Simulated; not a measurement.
# Bands by layer and vacuum level of monolayer GeS, part 2 of 3

Wanted: the bands by layer, the work function or ionisation potential, and valence spectra of monolayer GeS.

DFT, PBEsol, plane-wave PAW, default files, scalar-relativistic (the session's first sound run).

So far, gap on the k-mesh (eV): step 2 (the crystal that the slab is cut from) 1.05.

## 4. Bands by layer (continued)

Maxima picked by a test of local sharpness, so broad peaks and shoulders can be missing; peaks within 0.45 eV of a curve's cut are left out. Valence peaks, by row, the first 40 of 68 rows:

```
photon energy (eV)  binding energy (eV)  height (% of the maximum within 13 eV)  main shell  its share (%)
              21.2                 7.94                                   35.37        S 3p          92.73
              21.2                 6.94                                   14.17        S 3p          89.76
              21.2                 6.29                                   5.677        S 3p          93.33
              21.2                 5.84                                    7.98        S 3p          86.46
              21.2                 4.34                                   47.81        S 3p          72.68
              21.2                 3.74                                   91.65        S 3p           76.1
              21.2                 3.29                                   72.86        S 3p          76.84
              21.2                 2.59                                     100        S 3p          82.36
              21.2                 2.14                                   74.05        S 3p          87.79
              21.2                 1.34                                   55.22        S 3p          72.64
              21.2               0.9899                                   63.35        S 3p          71.69
              21.2               0.4899                                   62.71        S 3p          75.22
               150                24.14                                   17710       Ge 3d          99.99
               150                13.69                                   30.47        S 3s          75.67
               150                13.19                                   38.79        S 3s          79.51
               150                12.39                                   91.36        S 3s             89
               150                 7.94                                   69.94        S 3p          51.19
               150                 6.99                                   29.34        S 3p          47.62
               150                 4.34                                   45.43        S 3p           83.5
               150                 3.74                                   87.73        S 3p          86.79
               150                 3.29                                   70.49        S 3p          86.71
               150                 2.59                                     100        S 3p          89.92
               150                 2.14                                   76.25        S 3p          93.08
               150                 1.34                                   55.76        S 3p          78.54
               150               0.9899                                   65.11        S 3p          76.16
               150               0.4399                                   65.66        S 3p          79.18
              1487                24.14                                    3615       Ge 3d          99.98
              1487                14.09                                    24.3        S 3s          70.58
              1487                13.69                                   34.46        S 3s          72.88
              1487                13.19                                   43.22        S 3s          77.73
              1487                12.39                                     100        S 3s          88.57
              1487                 7.94                                   67.47       Ge 4s           73.2
              1487                 6.99                                   26.63       Ge 4s          55.98
              1487                 3.79                                   41.04        S 3p          52.33
              1487                 3.29                                   32.37        S 3p          53.96
              1487                 2.59                                   41.34        S 3p          62.16
              1487                 2.19                                   27.97        S 3p          71.97
              1487                 1.34                                   33.83        S 3p          36.99
              1487               0.9899                                   41.57       Ge 4s          37.27
              1487               0.4899                                   38.86        S 3p          37.88
```

From the valence-band maximum. The planar mean, electrostatic potential by z:

z (Å), planar mean, electrostatic potential (eV) and a bar from the least value:
```
      0.0       4.92 ##############################
      0.5       4.92 ##############################
      1.0       4.92 ##############################
      1.5       4.92 ##############################
      2.0       4.92 ##############################
      2.5       4.92 ##############################
      3.0       4.92 ##############################
      3.5       4.92 ##############################
      4.0       4.92 ##############################
      4.5       4.91 ##############################
      5.0       4.90 ##############################
      5.5       4.83 ##############################
      6.0       4.52 #############################
      6.5       3.17 ##########################
      7.0      -2.39 ###############
      7.5      -9.42 #
      8.0      -8.27 ###
      8.5      -0.74 ###################
      9.0       1.11 ######################
      9.5      -5.99 ########
     10.0      -9.94 
     10.5      -5.48 #########
     11.0       1.85 ########################
     11.5       4.24 #############################
     12.0       4.76 ##############################
     12.5       4.88 ##############################
     13.0       4.91 ##############################
     13.5       4.92 ##############################
     14.0       4.92 ##############################
     14.5       4.92 ##############################
     15.0       4.92 ##############################
     15.5       4.92 ##############################
     16.0       4.92 ##############################
     16.5       4.92 ##############################
     17.0       4.92 ##############################
     17.5       4.92 ##############################
```

The intensity has structure finer than the step of the table below, so its rows give means over 1 eV, whole bins alone (the curve runs from -26.1 to 1.44 eV). Peaks (eV: height): Ge K-beta valence -12.8: 33.6, -3.4: 100.0; Ge K-beta valence, E along x -12.7: 37.2, -3.5: 106; Ge K-beta valence, E along y -12.9: 33.0, -3.4: 98.6; Ge K-beta valence, E along z -12.8: 30.8, -1.0: 118; Ge L3-N1 -7.9: 99.8, -0.9: 38.6.

Shapes are the site's partial DOS without matrix elements, which overweights lines from ligand s bands. The intensity by emission energy less the core level's binding energy, zero at the valence-band maximum; means over each step; 7 of 10 lines; values in % of the unpolarised maximum:

```
emission energy less the core level's binding energy (eV)  Ge K-beta valence  Ge K-beta valence, E along x  Ge K-beta valence, E along y  Ge K-beta valence, E along z  Ge L3-N1  S K-beta  S K-beta, E along x
                                                      -25              0.714                         0.706                         0.716                         0.721     0.161     0.166                0.164
                                                      -24              0.827                         0.823                         0.827                         0.831     0.186     0.358                0.352
                                                      -23              0.907                         0.898                         0.910                         0.914     0.210     0.156                0.154
                                                      -22               1.03                          1.02                          1.04                          1.04     0.244     0.143                0.141
                                                      -21               1.21                          1.20                          1.22                          1.22     0.289     0.155                0.154
                                                      -20               1.47                          1.46                          1.47                          1.47     0.351     0.175                0.173
                                                      -19               1.83                          1.83                          1.84                          1.84     0.440     0.200                0.198
                                                      -18               2.41                          2.40                          2.40                          2.41     0.578     0.234                0.231
                                                      -17               3.40                          3.38                          3.38                          3.43     0.823     0.281                0.277
                                                      -16               5.41                          5.33                          5.36                          5.54      1.39     0.356                0.348
                                                      -15               10.5                          10.1                          10.3                          11.0      3.83     0.559                0.515
                                                      -14               21.7                          21.5                          21.8                          21.7      13.2      1.56                 1.37
                                                      -13               32.0                          34.6                          31.8                          29.7      15.0      2.24                 2.14
                                                      -12               25.8                          29.6                          24.1                          23.8      8.01      1.44                 1.35
                                                      -11               13.4                          15.1                          12.7                          12.4      4.16      1.22                 1.25
                                                      -10               9.61                          10.3                          9.68                          8.83      6.46      1.99                 2.11
                                                       -9               10.9                          11.4                          11.6                          9.63      22.6      6.35                 7.19
                                                       -8               15.6                          16.5                          17.2                          13.3      84.5      28.8                 31.1
                                                       -7               19.6                          20.7                          21.5                          16.7      52.8      19.4                 20.7
                                                       -6               29.0                          31.6                          32.0                          23.3      24.1      13.3                 13.0
                                                       -5               55.9                          63.8                          60.9                          43.1      14.5      29.3                 33.5
                                                       -4               90.1                          97.7                          91.6                          81.0      14.2      72.5                 72.3
                                                       -3               97.4                           101                          96.6                          94.9      11.7      89.8                 83.7
                                                       -2               87.5                          74.1                          89.1                          99.3      16.2      82.9                 84.2
                                                       -1               79.7                          43.6                          80.5                           115      35.5      64.1                 62.1
                                                        0               50.3                          22.9                          48.2                          79.7      19.4      31.7                 19.3
```

Sums over each group's atoms; left-over states aren't shared out by site. Site centres, by row:

```
  group  element  shell  occupied states  centre of occupied part (eV)  centre up to the window's top (eV)
layer 1       Ge     4s            1.831                        -6.429                              -5.839
layer 1       Ge     4p            1.927                         -4.44                              0.5072
layer 1       Ge     3d            9.999                        -24.12                              -24.11
layer 1        S     3s             1.73                        -11.66                              -9.965
layer 1        S     3p            4.427                        -3.307                              -1.901
layer 2        S     3s             1.73                        -11.66                              -9.965
layer 2        S     3p            4.427                        -3.307                              -1.901
layer 2       Ge     4s            1.831                        -6.429                              -5.839
layer 2       Ge     4p            1.927                         -4.44                              0.5072
layer 2       Ge     3d            9.999                        -24.12                              -24.11
```

Window up to 5.2 eV. Shell moments, by row:

```
element  shell  occupied states an atom  centre of occupied part (eV)  rms width of occupied part (eV)  centre up to the window's top (eV)  rms width up to the window's top (eV)
     Ge     4s                    1.831                        -6.429                            3.727                              -5.839                                  4.301
     Ge     4p                    1.927                         -4.44                            4.056                              0.5072                                  4.628
     Ge     3d                    9.999                        -24.12                            0.447                              -24.11                                 0.4981
      S     3s                     1.73                        -11.66                            2.909                              -9.965                                  5.434
      S     3p                    4.427                        -3.307                            2.378                              -1.901                                  3.549
```

The spectra weight each projected shell by its atomic cross section (Dirac–Hartree–Slater) and angular factor, for unpolarised light with the analyser at 45° from the beam. Broadening, on top of any smearing of the DOS itself: a Gaussian of 0.15 eV and a Lorentzian of 0.1 eV plus 0 times the binding energy (full widths), Fermi edge at 300 K. Each atom is damped by exp[−depth/(λ cos θ)], θ = 75° from the normal, λ from the universal curve. Curves are cut 10 eV under the photon energy, above any shell that the free atom's threshold puts out of reach, or at the lower edge of the window: 11.2 eV at 21.2 eV, 26.1 eV at 150 eV, 26.1 eV at 1486.7 eV, 26.1 eV at 5414.7 eV and 26.1 eV at 8047.8 eV. Dipole terms alone, which is rough above 3 keV; no background, satellites or final-state effects.

How the area divides among the shells (%):

```
shell  21.2 eV  150 eV  1486.7 eV  5414.7 eV  8047.8 eV
Ge 4s      0.1     0.6        5.0       24.1       34.3
Ge 4p     20.4     0.3        2.7        6.3        6.8
Ge 3d      0.0    93.8       81.5       46.5       32.6
 S 3s      0.0     1.3        6.2       18.4       22.3
 S 3p     79.5     3.8        4.7        4.7        4.1
```

Measured cost: 12 s on 4 threads of Arm Neoverse V1, shared host (SCF, states at listed k-points, fields at the nuclei and DOS, PBEsol, GeS, 4 atoms, k-mesh 8×6×1, cutoff 420 eV).

(Part 2 of 3 ends here.)

[Logs are printed without paths, hosts, clocks, repeated set-up lines and the standing remarks that a program may print on its own settings, such as how far it seeks lower states.]

[Hosts, paths, dates, database ids (printed as entryN), source tags and the programs' standing remarks are cut or masked in the printed files.]

[Maps of the electrostatic potential energy from the program leave out the sawtooth potential of an applied field or a dipole correction, so their vacuum need not be flat; work functions include it.]
